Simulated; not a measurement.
## Magnetic state of Li2CuO2 from several starts

Aim: find out whether Li2CuO2 carries moments, and which collinear order costs least.

Main program and level: unnamed code; PBEsol with U = 6 eV on Cu d; plane-wave spin-polarised DFT, collinear, PAW, self-consistent single point; PAW set soft_1.

## (1) Set-up

The structure is monoclinic, space group C2/m (No. 12). The conventional cell has a = 6.503 Å, b = 2.869 Å, c = 5.295 Å, α = 90.00°, β = 103.22°, γ = 90.00°. Li has 4 O at 1.98 to 2.02 Å nearest. Nearest to Cu lie 4 O at 1.99 Å. Nearest to O lie 4 Li at 1.98 to 2.02 Å and 2 Cu at 1.99 Å. Farther neighbours and most contacts between anions are not listed.

## (2) Run 1 (ferro +)

A self-consistent run from these starting moments shows which magnetic state they lead to.

All moments start parallel, the simplest order.

Input file input.yaml:

```yaml
crystal:
  lattice:
    - [3.251525, -1.434435, 0.0]
    - [3.251525, 1.434435, 0.0]
    - [-1.210571, 0.0, 5.154454]
  atoms:
    - { symbol: Li, position: [0.172008, 0.172008, 0.646616] }
    - { symbol: Li, position: [0.827992, 0.827992, 0.353384] }
    - { symbol: Cu, position: [0.5, 0.5, 0.0], spin: 1.0 }
    - { symbol: O, position: [0.105455, 0.105455, 0.25683] }
    - { symbol: O, position: [0.894545, 0.894545, 0.74317] }
magnetization:
  spin_polarized: true
kpoints:
  mp_grid: { grid: [10, 10, 6] }
hamiltonian:
  xc: pbesol
  hubbard: { sites: [{ species: Cu, l: d, u_eff: 6.0 }] }
  pseudopotentials: { kind: paw, paw: { folder: soft_1 }, xc_functional: pbe }
scf:
  occupations: { method: fermi_dirac, width: 0.05 }
checkpoint:
  write: ground.run
  compress: false
  write_wavefunctions: false
  write_every: 100000
```

The run is started by

```sh
dft run input.yaml --threads 4 --pin off --max-ram 8192MiB --backend cpu --events-out ev --progress --plain --runs-dir out
```

Numbers of over 12 decimals in the logs are rounded to 6 here.

Output:

```text
Li: projections on atomic orbitals take those of the free atom 1s2 2s1, of charge +0.00 (hamiltonian.pseudopotentials.projection_atoms); the dataset's partial waves leave at most 9.1e-11 of an orbital's norm unspanned inside its sphere
Cu: projections on atomic orbitals take those of the free atom [Ne] 3s2 3p6 3d10 4s1, of charge +0.00 (hamiltonian.pseudopotentials.projection_atoms); the dataset's partial waves leave at most 2.0e-6 of an orbital's norm unspanned inside its sphere
O: projections on atomic orbitals take those of the free atom [He] 2s2 2p4, of charge +0.00 (hamiltonian.pseudopotentials.projection_atoms); the dataset's partial waves leave at most 1.9e-8 of an orbital's norm unspanned inside its sphere
Engine: dft, aarch64-unknown-linux-gnu
Pseudopotentials: kind: paw
Pseudopotential: Li, paw, valence charge 3, recommended cutoff 420 eV (normal), soft_1/Li.paw
Pseudopotential: Cu, paw, valence charge 19, recommended cutoff 420 eV (normal), soft_1/Cu.paw
Pseudopotential: O, paw, valence charge 6, recommended cutoff 420 eV (normal), soft_1/O.paw
Functional definition: PBEsol
  exchange = pbesol_x
  correlation = pbesol_c
Crystal: 5 atoms, lattice volume = 48.082 Å³
Basis set: ecut = 420 eV, 931 PW (Γ)
Bands: 24, of which v1, the nominal top of the filled ones, is band 19 counted from 1 (18 counted from 0)
Symmetry: 4 space group operations
Space group: C2/m (ITA 12), of the structure as read, at distance tolerance 3.6e-5 Å
Magnetic group: BNS 12.58 (UNI 65), of the structure as read, at distance tolerance 3.6e-5 Å
k-points: 172 of 600
Non-local potential: Li, projectors of the file, l = 0: 3, l = 1: 2, l = 2: 1
Non-local potential: Cu, projectors of the file, l = 0: 3, l = 1: 2, l = 2: 3, l = 3: 1
Non-local potential: O, projectors of the file, l = 0: 2, l = 1: 2, l = 2: 1
PAW form: soft (Blöchl's): semilocal exchange-correlation on the pseudo side does not see the compensation charge
PAW frozen core: Cu, regenerated for the run's functional, and the local potential with it (the file was generated under x = pbe(κ = 0.804, μ = 0.219515), c = pbe(β = 0.066725))
PAW frozen core: O, regenerated for the run's functional, and the local potential with it (the file was generated under x = pbe(κ = 0.804, μ = 0.219515), c = pbe(β = 0.066725))
PAW one-centre angular grid: Li, 110 points (default); XC on 64 Gauss nodes
PAW one-centre angular grid: Cu, 590 points (default); XC on 64 Gauss nodes
PAW one-centre angular grid: O, 110 points (default); XC on 64 Gauss nodes
Initial density: superposition of atomic densities (chi_scale 0.1, normalization cell, long waves kept (reshape's long-wave potential 0.16 eV rms))
Starting moments: Σ|m| = 1 μB on 1 of 5 sites
Initial wavefunctions: pseudopotential atomic-orbital guess
Functional: x = pbesol(κ = 0.804, μ = 0.123457), c = pbesol(β = 0.046)
SCF iter   1: F=—  HF=-8117.330898 eV  |F-HF|=—  |Δ(HF+E_count)|=         —  Δρ=1.28e-1 (↑2.96e-2 ↓1.28e-1)  dr2=4.66e0  dr2_m=1.77e0  M=0.320 μB ∫|m|=0.346 μB  β_m=0.30  ethr=3.10e-3  ⟨swp⟩=5.0  Hψ=31245  notcnv=0
preconditioner: auto → Kerker (q_TF=auto, 2.612 Å⁻¹)  [metal: Δε(μ)=0.018 eV  Ē_g=13.644 eV  σ=0.050 eV  W_gap=0.09  n_scr=18 (ndim 8)  ℏωp=26.8 eV  f_vac=0.000  D(μ)=2.03/eV (n_scr^D=18)]
spin=Collinear: Kerker preconditioning applied to the charge; magnetization (m = ρ↑ − ρ↓) channel mixes plain (no charge-response kernel on spin).
SCF iter   2: F=—  HF=-8116.596817 eV  |F-HF|=—  |Δ(HF+E_count)|=   7.34e-1  Δρ=4.50e-2 (↑2.72e-2 ↓4.50e-2)  dr2=4.86e-1  dr2_m=4.44e-1  M=0.595 μB ∫|m|=0.629 μB  β_m=0.30  ethr=3.10e-3  ⟨swp⟩=2.0  Hψ=18558  notcnv=0  defer=344
SCF iter   3: F=—  HF=-8116.752573 eV  |F-HF|=—  |Δ(HF+E_count)|=   1.56e-1  Δρ=2.48e-2 (↑2.01e-2 ↓2.48e-2)  dr2=3.46e-1  dr2_m=1.44e-1  M=0.759 μB ∫|m|=0.796 μB  β_m=0.30  ethr=1.31e-3  ⟨swp⟩=2.1  Hψ=15208  notcnv=0  defer=344
SCF iter   4: F=—  HF=-8117.086656 eV  |F-HF|=—  |Δ(HF+E_count)|=   3.34e-1  Δρ=1.78e-2 (↑1.78e-2 ↓1.08e-2)  dr2=7.89e-2  dr2_m=6.28e-2  M=0.860 μB ∫|m|=0.904 μB  β_m=1.00  ethr=9.34e-4  ⟨swp⟩=2.6  Hψ=16572  notcnv=0  defer=344
SCF iter   5: F=—  HF=-8117.106431 eV  |F-HF|=—  |Δ(HF+E_count)|=   1.98e-2  Δρ=2.03e-2 (↑8.00e-3 ↓2.03e-2)  dr2=2.59e-1  dr2_m=3.19e-2  M=0.974 μB ∫|m|=1.048 μB  β_m=1.00  ethr=2.13e-4  ⟨swp⟩=2.0  Hψ=17900  notcnv=0  defer=344
SCF iter   6: F=—  HF=-8117.088683 eV  |F-HF|=—  |Δ(HF+E_count)|=   1.77e-2  Δρ=1.96e-2 (↑8.75e-3 ↓1.96e-2)  dr2=1.94e-1  dr2_m=1.53e-2  M=0.959 μB ∫|m|=1.037 μB  β_m=0.30  ethr=2.13e-4  ⟨swp⟩=3.0  Hψ=16039  notcnv=0  defer=344
SCF iter   7: F=—  HF=-8117.136864 eV  |F-HF|=—  |Δ(HF+E_count)|=   4.82e-2  Δρ=3.05e-3 (↑3.05e-3 ↓2.47e-3)  dr2=9.97e-3  dr2_m=1.66e-3  M=0.994 μB ∫|m|=1.078 μB  β_m=1.00  ethr=2.13e-4  ⟨swp⟩=2.0  Hψ=18040  notcnv=0  defer=344
SCF iter   8: F=—  HF=-8117.171867 eV  |F-HF|=—  |Δ(HF+E_count)|=   3.50e-2  Δρ=5.70e-3 (↑2.36e-3 ↓5.70e-3)  dr2=3.29e-2  dr2_m=2.03e-3  M=0.999 μB ∫|m|=1.087 μB  β_m=1.00  ethr=2.69e-5  ⟨swp⟩=1.0  Hψ=8479  notcnv=0  defer=344
SCF iter   9: F=—  HF=-8117.184780 eV  |F-HF|=—  |Δ(HF+E_count)|=   1.29e-2  Δρ=1.41e-3 (↑1.41e-3 ↓6.11e-4)  dr2=1.73e-3  dr2_m=1.98e-4  M=0.999 μB ∫|m|=1.087 μB  β_m=0.30  ethr=2.69e-5  ⟨swp⟩=2.0  Hψ=15637  notcnv=0  defer=344
SCF iter  10: F=—  HF=-8117.196513 eV  |F-HF|=—  |Δ(HF+E_count)|=   1.17e-2  Δρ=2.70e-3 (↑1.44e-3 ↓2.70e-3)  dr2=6.55e-3  dr2_m=2.14e-4  M=1.000 μB ∫|m|=1.089 μB  β_m=1.00  ethr=4.68e-6  ⟨swp⟩=1.3  Hψ=10470  notcnv=0  defer=344
[...]
SCF iter  15: F=—  HF=-8117.217923 eV  |F-HF|=—  |Δ(HF+E_count)|=   1.91e-3  Δρ=4.82e-3 (↑3.56e-3 ↓4.82e-3)  dr2=2.76e-2  dr2_m=1.76e-4  M=1.000 μB ∫|m|=1.090 μB  β_m=0.30  ethr=4.68e-6  ⟨swp⟩=1.0  Hψ=8110  notcnv=0  defer=344
Mixer restart at iter 15: flushing history
spin-set hold released at iteration 15 (site moments' squared step at or under half its running peak, from the soft ceiling on): the magnetisation degrees of freedom join the quasi-Newton model from the next iteration; the mixer history was flushed
SCF iter  16: F=—  HF=-8117.215607 eV  |F-HF|=—  |Δ(HF+E_count)|=   2.32e-3  Δρ=1.52e-3 (↑1.52e-3 ↓1.16e-3)  dr2=4.60e-3  dr2_m=1.55e-5  M=1.000 μB ∫|m|=1.089 μB  β_m=0.38  ethr=4.68e-6  ⟨swp⟩=2.0  Hψ=14797  notcnv=0  defer=344
SCF iter  17: F=—  HF=-8117.215356 eV  |F-HF|=—  |Δ(HF+E_count)|=   2.51e-4  Δρ=1.09e-3 (↑9.50e-4 ↓1.09e-3)  dr2=3.00e-3  dr2_m=4.55e-6  M=1.000 μB ∫|m|=1.090 μB  β_m=0.46  ethr=4.68e-6  ⟨swp⟩=1.2  Hψ=11005  notcnv=0  defer=344
SCF iter  18: F=—  HF=-8117.214783 eV  |F-HF|=—  |Δ(HF+E_count)|=   5.73e-4  Δρ=3.68e-4 (↑3.68e-4 ↓3.47e-4)  dr2=4.50e-4  dr2_m=2.81e-7  M=1.000 μB ∫|m|=1.090 μB  β_m=0.73  ethr=4.68e-6  ⟨swp⟩=2.0  Hψ=11287  notcnv=0  defer=344
SCF iter  19: F=—  HF=-8117.214821 eV  |F-HF|=—  |Δ(HF+E_count)|=   3.78e-5  Δρ=2.92e-4 (↑1.39e-4 ↓2.92e-4)  dr2=1.16e-4  dr2_m=8.15e-6  M=1.000 μB ∫|m|=1.090 μB  β_m=0.87  ethr=1.22e-6  ⟨swp⟩=2.0  Hψ=11203  notcnv=0  defer=344
SCF iter  20: F=—  HF=-8117.214810 eV  |F-HF|=—  |Δ(HF+E_count)|=   1.05e-5  Δρ=8.95e-5 (↑8.95e-5 ↓5.74e-5)  dr2=1.36e-5  dr2_m=7.17e-7  M=1.000 μB ∫|m|=1.090 μB  β_m=0.87  ethr=3.15e-7  ⟨swp⟩=2.1  Hψ=10784  notcnv=0  defer=344
SCF iter  21: F=—  HF=-8117.214813 eV  |F-HF|=—  |Δ(HF+E_count)|=   3.06e-6  Δρ=3.17e-5 (↑3.17e-5 ↓2.81e-5)  dr2=4.55e-6  dr2_m=5.26e-8  M=1.000 μB ∫|m|=1.090 μB  β_m=0.93  ethr=3.68e-8  ⟨swp⟩=2.3  Hψ=12396  notcnv=0  defer=344
SCF iter  22: F=—  HF=-8117.214813 eV  |F-HF|=—  |Δ(HF+E_count)|=   4.75e-7  Δρ=1.90e-5 (↑6.80e-6 ↓1.90e-5)  dr2=2.82e-7  dr2_m=2.38e-8  M=1.000 μB ∫|m|=1.090 μB  β_m=0.97  ethr=1.23e-8  ⟨swp⟩=2.0  Hψ=11383  notcnv=0  defer=344
SCF iter  23: F=-8117.214813 eV  HF=-8117.214813 eV  |F-HF|=4.58e-9  |Δ(HF+E_count)|=   5.42e-9  Δρ=2.66e-6 (↑2.46e-6 ↓2.66e-6)  dr2=1.65e-8  dr2_m=6.52e-10  M=1.000 μB ∫|m|=1.090 μB  ethr=2.70e-10  ⟨swp⟩=1.0  Hψ=20815  notcnv=0
SCF 1 converged in 23 iterations: F = -8117.214813 eV  dr2 = 1.65e-8
  greatest PAW one-centre occupation: 1.000 electrons in one spin orbital (limit 2), on the Li atom at site 1 (counted from 0), in its partial waves of l = 0
SCF converged after 23 iterations
Magnetization: 1.0000 μB (19.0000 up, 18.0000 down)
Absolute magnetization: 1.0781 μB (∫|ρ↑−ρ↓|, with the PAW one-centre terms)
Spin contamination: 0.0014 ħ² per cell (⟨S²⟩ above its minimum at these occupations)
Per-site moments (μB) at R_I (Å): [(0.00398421, 0.818670), (0.00398421, 0.818670), (0.581012, 0.819892), (0.190817, 0.818670), (0.190817, 0.818670)]
Free energy (F): -8117.214813 eV
Harris-Foulkes:  -8117.214813 eV  (|F-HF|=4.58e-9)
Internal energy: -8117.214799 eV  (E = F + TS)
E sigma→0 (E₀):  -8117.214806 eV
Entropy (-TS):   -0.000014 eV (-0.003 meV/atom)
Fermi energy:    6.766043 eV
--- Per-component energies (eV) ---
  E_band       = -723.669580
  E_kinetic    = 627.157563
  E_local      = -7123.829602  (includes V_loc(G=0)·N_el)
  E_nonlocal   = 957.416234
  E_hartree    = 2993.047934
  E_xc         = -227.519261
  E_vxc        = -293.122937  (∫ρ·V_xc dr)
  E_hubbard    = 0.901724  (on-site DFT+U / exact-exchange correction)
  E_vhub       = -26.423824  (the Hubbard potential's part of the band-sum identity)
  E_paw        = -2133.601361  (= ΣΔE_a)
  E_vpaw       = -850.965207  (= ΣTr[D̂ρ^β])
  E_aug_tail   = 0.003234  (compensation charges beyond the density's cutoff)
  E_ewald      = -3211.068041
  E_core_change = 0.276778  (= ΣΔE_core)
  E_smearing   = -0.000014  (= −TS)
  E_closure    = 0.000000  (closes the sum)
  Σ components = -8117.214813   (vs F -8117.214813, Δ=0.00e0)
Occupation matrices written to <dir>
```

Elapsed: 8.9 s, on 4 threads of Arm Neoverse V2, shared host; peak memory 0.63 GiB.

The column dr2 measures how far the density is from self-consistency, as an energy; F and HF (Harris–Foulkes) agree once it is small.

Site moment by atom:

```tsv
atom	site moment (μB)
Li1	0.004
Li2	0.004
Cu3	0.581
O4	0.191
O5	0.191
```

The run ends ferromagnetic, with moments up to 0.581 μB.

## (3) Start 2: antiferro q=(0,1/2,1/2) +−

Wavevectors q are in fractions of the reciprocal vectors of the first cell as typed.

Opposed moments come next; the k mesh has the same density, so that energies compare.

The shells start from the occupation matrices of the lowest run so far, in the hope that the orders share one orbital state.

This order needs a doubled cell of 10 atoms.

Input file input.yaml:

```yaml
crystal:
  lattice:
    - [3.251525, -1.434435, 0.0]
    - [6.50305, 2.86887, 0.0]
    - [2.040954, 1.434435, 5.154454]
  atoms:
    - { symbol: Li, position: [0.172008, 0.762696, 0.646616] }
    - { symbol: Li, position: [0.172008, 0.262696, 0.646616] }
    - { symbol: Li, position: [0.827992, 0.237304, 0.353384] }
    - { symbol: Li, position: [0.827992, 0.737304, 0.353384] }
    - { symbol: Cu, position: [0.5, 0.25, 0.0], spin: 1.0 }
    - { symbol: Cu, position: [0.5, 0.75, 0.0], spin: -1.0 }
    - { symbol: O, position: [0.105455, 0.9243125, 0.25683] }
    - { symbol: O, position: [0.105455, 0.4243125, 0.25683] }
    - { symbol: O, position: [0.894545, 0.0756875, 0.74317] }
    - { symbol: O, position: [0.894545, 0.5756875, 0.74317] }
magnetization:
  spin_polarized: true
kpoints:
  mp_grid: { grid: [10, 6, 5] }
hamiltonian:
  xc: pbesol
  hubbard:
    occupation_matrices:
      a2_more:
        matrix:
          - [0.9963, 0.0023, 0.0, 0.0046, 0.0]
          - [0.0023, 0.9951, 0.0, -0.0059, 0.0]
          - [0.0, 0.0, 0.9949, 0.0, 0.0011]
          - [0.0046, -0.0059, 0.0, 0.986, 0.0]
          - [0.0, 0.0, 0.0011, 0.0, 0.9976]
      a2_less:
        matrix:
          - [0.996, 0.0026, 0.0, 0.0052, 0.0]
          - [0.0026, 0.9946, 0.0, -0.0068, 0.0]
          - [0.0, 0.0, 0.5024, 0.0, 0.1416]
          - [0.0052, -0.0068, 0.0, 0.9843, 0.0]
          - [0.0, 0.0, 0.1416, 0.0, 0.9575]
    sites:
      - { site: 4, l: d, u_eff: 6.0, starting_ns: [{ spin: up, occupation_matrix: a2_more }, { spin: down, occupation_matrix: a2_less }] }
      - { site: 5, l: d, u_eff: 6.0, starting_ns: [{ spin: up, occupation_matrix: a2_less }, { spin: down, occupation_matrix: a2_more }] }
  pseudopotentials: { kind: paw, paw: { folder: soft_1 }, xc_functional: pbe }
scf:
  occupations: { method: fermi_dirac, width: 0.05 }
  lower_state_search: "off"
checkpoint:
  write: ground.run
  compress: false
  write_wavefunctions: false
  write_every: 100000
output:
  write_density: true
  write_potential: true
  elf: true
  volumetric_format: npy
```

Output:

```text
[...]
Crystal: 10 atoms, lattice volume = 96.164 Å³
Basis set: ecut = 420 eV, 1873 PW (Γ)
Bands: 48, of which v1, the nominal top of the filled ones, is band 37 counted from 1 (36 counted from 0)
Symmetry: 2 space group operations
[...]
k-points: 152 of 300
[...]
Starting moments: Σ|m| = 2 μB on 2 of 10 sites
Starting magnetic order: antiferromagnet; a translation exchanges its spin sublattices: spin-degenerate at every k-point
[...]
SCF iter   1: F=—  HF=-16234.480053 eV  |F-HF|=—  |Δ(HF+E_count)|=         —  Δρ=6.23e-2 (↑6.23e-2 ↓6.23e-2)  dr2=4.53e0  dr2_m=1.27e0  M=0.000 μB ∫|m|=1.484 μB  β_m=0.30  ethr=3.10e-3  ⟨swp⟩=5.5  Hψ=24848  notcnv=0  defer=133
[...]
spin=Collinear: Resta preconditioning applied to the charge; magnetization (m = ρ↑ − ρ↓) channel mixes plain (no charge-response kernel on spin).
SCF iter   2: F=—  HF=-16233.994708 eV  |F-HF|=—  |Δ(HF+E_count)|=   4.85e-1  Δρ=2.73e-2 (↑2.73e-2 ↓2.73e-2)  dr2=1.43e0  dr2_m=2.83e-1  M=0.000 μB ∫|m|=1.741 μB  β_m=0.30  ethr=3.10e-3  ⟨swp⟩=2.0  Hψ=12649  notcnv=0  defer=727
[...]
SCF iter   7: F=—  HF=-16234.396974 eV  |F-HF|=—  |Δ(HF+E_count)|=   1.20e-2  Δρ=1.66e-3 (↑1.66e-3 ↓1.66e-3)  dr2=4.23e-3  dr2_m=8.53e-4  M=0.000 μB ∫|m|=1.773 μB  β_m=0.30  ethr=1.34e-5  ⟨swp⟩=1.0  Hψ=7303  notcnv=0  defer=706
[...]
spin-set hold released at iteration 7 (site moments contracting): the magnetisation degrees of freedom join the quasi-Newton model from the next iteration; the mixer history was flushed
SCF iter   8: F=—  HF=-16234.402989 eV  |F-HF|=—  |Δ(HF+E_count)|=   6.02e-3  Δρ=1.21e-3 (↑1.21e-3 ↓1.21e-3)  dr2=2.34e-3  dr2_m=4.74e-4  M=0.000 μB ∫|m|=1.773 μB  β_m=0.65  ethr=5.71e-6  ⟨swp⟩=1.0  Hψ=6585  notcnv=0  defer=706
[...]
SCF iter  15: F=-16234.408879 eV  HF=-16234.408879 eV  |F-HF|=2.20e-9  |Δ(HF+E_count)|=   3.36e-8  Δρ=1.54e-6 (↑1.54e-6 ↓1.54e-6)  dr2=6.28e-9  dr2_m=6.69e-10  M=0.000 μB ∫|m|=1.773 μB  ethr=1.35e-10  ⟨swp⟩=2.1  Hψ=13731  notcnv=0
SCF 1 converged in 15 iterations: F = -16234.408879 eV  dr2 = 6.28e-9
[...]
SCF converged after 15 iterations
Magnetization: 0.0000 μB (37.0000 up, 37.0000 down)
Absolute magnetization: 1.7843 μB (∫|ρ↑−ρ↓|, with the PAW one-centre terms)
[...]
Per-site moments (μB) at R_I (Å): [(0.00358125, 0.818670), (-0.00358125, 0.818670), (-0.00358125, 0.818670), (0.00358125, 0.818670), (0.584922, 0.819892), (-0.584922, 0.819892), (0.00172786, 0.818670), (-0.00172786, 0.818670), (-0.00172786, 0.818670), (0.00172786, 0.818670)]
Free energy (F): -16234.408879 eV
[...]
Internal energy: -16234.408877 eV  (E = F + TS)
E sigma→0 (E₀):  -16234.408878 eV
Entropy (-TS):   -0.000002 eV (-0.000 meV/atom)
Fermi energy:    6.716383 eV
[...]
--- Specified on-site occupations, and those of the state reported ---
  electrons in the specified blocks: 18.8094 specified, 18.8114 found
  site 5 (l=d) ↑: largest change of an orbital's occupation 0.0030; electrons 4.4348 specified, 4.4345 found; spectral distance 0.0031
  site 4 (l=d) ↓: largest change of an orbital's occupation 0.0030; electrons 4.4348 specified, 4.4345 found; spectral distance 0.0031
[...]
--- Band table (eV; the first three rows and the last of 304) ---
  k-point 0 ↑: bands = [... 33 lower, 4.7323, 4.9661, 4.9681, 5.9854, 7.8278, 9.0901, 10.9827, 12.9371, ... 7 higher]
  k-point 1 ↑: bands = [... 33 lower, 4.9050, 4.9261, 4.9416, 6.0659, 7.8727, 9.4598, 11.1586, 12.7950, ... 7 higher]
  k-point 2 ↑: bands = [... 33 lower, 4.8564, 5.0845, 5.1402, 6.1670, 7.9343, 10.1198, 11.7071, 12.0695, ... 7 higher]
  k-point 151 ↓: bands = [... 33 lower, 4.2907, 4.6625, 4.8654, 5.2644, 7.3019, 11.0963, 11.2963, 13.4981, ... 7 higher]
Occupation matrices written to <dir>
```

Elapsed: 14 s, on 4 threads; peak memory 1.2 GiB; 55 s of CPU time.

Site moment by atom:

```tsv
atom	site moment (μB)
Li1	0.004
Li2	-0.004
Li3	-0.004
Li4	0.004
Cu5	0.585
Cu6	-0.585
O7	0.002
O8	-0.002
O9	-0.002
O10	0.002
```

The run ends antiferromagnetic, with moments up to 0.585 μB, 2.07 meV an atom above the first run in free energy.

## (4) Order 3, typed as antiferro q=(1/2,1/2,0) +−

A self-consistent run from these starting moments shows which magnetic state they lead to.

To compare like with like, the orbital state of the lowest run so far is carried over.

This order needs a doubled cell of 10 atoms.

This run holds the same structure in another cell (a 3.554 → 7.108 Å, b 7.108 → 6.503 Å, c 5.726 → 5.295 Å, α 64.7 → 103.2°, β 77.0 → 102.1°, γ 47.6 → 23.8°).

input.yaml, the sections that differ from step 3:

```yaml
crystal:
  lattice:
    - [6.50305, -2.86887, 0.0]
    - [6.50305, 0.0, 0.0]
    - [-1.210571, 0.0, 5.154454]
  atoms:
    - { symbol: Li, position: [0.0, 0.172008, 0.646616] }
    - { symbol: Li, position: [0.5, 0.172008, 0.646616] }
    - { symbol: Li, position: [0.0, 0.827992, 0.353384] }
    - { symbol: Li, position: [0.5, 0.827992, 0.353384] }
    - { symbol: Cu, position: [0.0, 0.5, 0.0], spin: 1.0 }
    - { symbol: Cu, position: [0.5, 0.5, 0.0], spin: -1.0 }
    - { symbol: O, position: [0.0, 0.105455, 0.25683] }
    - { symbol: O, position: [0.5, 0.105455, 0.25683] }
    - { symbol: O, position: [0.0, 0.894545, 0.74317] }
    - { symbol: O, position: [0.5, 0.894545, 0.74317] }
kpoints:
  mp_grid: { grid: [5, 10, 6] }
# magnetization, hamiltonian, scf, checkpoint: as in step 3
# output: removed
```

Output:

```text
[...]
Crystal: 10 atoms, lattice volume = 96.164 Å³
Basis set: ecut = 420 eV, 1865 PW (Γ)
Bands: 48, of which v1, the nominal top of the filled ones, is band 37 counted from 1 (36 counted from 0)
Symmetry: 4 space group operations
[...]
k-points: 96 of 300
[...]
Starting moments: Σ|m| = 2 μB on 2 of 10 sites
[...]
Free energy (F): -16234.441904 eV
[...]
Internal energy: -16234.441899 eV  (E = F + TS)
E sigma→0 (E₀):  -16234.441902 eV
Entropy (-TS):   -0.000005 eV (-0.000 meV/atom)
Fermi energy:    6.827539 eV
[...]
--- Specified on-site occupations, and those of the state reported ---
  electrons in the specified blocks: 18.8094 specified, 18.8242 found
[...]
Occupation matrices written to <dir>
[key lines of the parts left out:]
SCF converged after 16 iterations
Magnetization: 0.0000 μB (37.0000 up, 37.0000 down)
```

The job ended after 7.6 s (4 threads; peak memory 0.97 GiB).

Site moment by atom:

```tsv
atom	site moment (μB)
Li1	0.001
Li2	-0.001
Li3	0.001
Li4	-0.001
Cu5	0.577
Cu6	-0.577
O7	-0.188
O8	0.188
O9	-0.188
O10	0.188
```

The run ends antiferromagnetic, with moments up to 0.577 μB, 1.23 meV an atom below the first run in free energy.

(Part 1 of 2 ends here.)

[Logs and program files are shortened in this print: banners, set-up blocks, solver, clock and traceback lines can be left out without a mark of their own.]

[Logs are printed without paths, hosts, clocks, repeated set-up lines and the standing remarks that a program may print on its own settings, such as how far it seeks lower states.]

[Hosts, paths, dates, database ids (printed as entryN), source tags and the programs' standing remarks are cut or masked in the printed files.]

[Where a cell is said to come from a database of computed structures, the database is the Materials Project.]
